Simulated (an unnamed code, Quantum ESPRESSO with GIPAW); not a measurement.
# Ca(OH)2 (Portlandite): working out the 43Ca quadrupolar coupling

A plane-wave PAW calculation (PBEsol, the unnamed code) gives this electric field gradient, in 10²¹ V/m² and Cartesian axes, at one Ca site of Ca(OH)2 (Portlandite) (atom 1; CaO6; site symmetry -3m):

```
     -1.1402        0.0000        0.0000
      0.0000       -1.1402        0.0000
      0.0000        0.0000        2.2804
```

43Ca has spin 7/2, Q = -0.0408 barn and |γ|/2π = 2.8689 MHz/T. The cell is the P-3m1 form of a database entry, atoms relaxed, static and at 0 K. 

**Task.** Find C_Q, η_Q and ν_Q, and the shift and width of the central transition under fast MAS at 9.4 T and 16.4 T.

1. The tensor is symmetric and traceless. Its eigenvalues, ordered by size, are V_xx = -1.1402, V_yy = -1.1402 and V_zz = 2.2804.

2. η_Q = (V_xx − V_yy)/V_zz = 0.000.

3. C_Q = eQV_zz/h. One unit of 10²¹ V/m² with one barn gives 24.18 MHz, so C_Q = 24.18 × −0.0408 × 2.2804 = -2.250 MHz. A spectrum shows its size, not its sign.

4. ν_Q = 3C_Q/[2I(2I−1)] = 0.161 MHz in size, and P_Q = |C_Q|√(1 + η²/3) = 2.250 MHz.

5. The resonances lie at ν0 = 26.97 and 47.05 MHz, so ν_Q/ν0 is 0.006 at most and second order holds. The centre of gravity moves by δ_Q = −(3/40)(P_Q/ν0)² F × 10⁶ ppm, with F = [I(I+1) − 3/4]/[I²(2I−1)²] = 0.03401: -17.8 ppm at 9.4 T and -5.83 ppm at 16.4 T.

6. Summing the second-order term over orientations gives a full width of 38.0 ppm (1.0 kHz) and 12.5 ppm (0.59 kHz). In ppm both fall as 1/B²: (9.4/16.4)² = 0.329. The spinning rate must pass the static width for this shape to show cleanly.

Cost of the run (unnamed code, SCF and fields at the nuclei, PBEsol, CaH2O2, 5 atoms, k-mesh 6×6×4, cutoff 420 eV): 0.9 s of wall time on 4 threads of Arm Neoverse V2, shared host.

[Banner, clock, file and message-heading lines were taken out of the pw.x and gipaw.x logs.]

[Logs are printed without paths, hosts, clocks, repeated set-up lines and the standing remarks that a program may print on its own settings, such as how far it seeks lower states.]

[Hosts, paths, dates, database ids (printed as entryN), source tags and the programs' standing remarks are cut or masked in the printed files.]

[This study's Quantum ESPRESSO runs used a patched development version (8.0dev).]
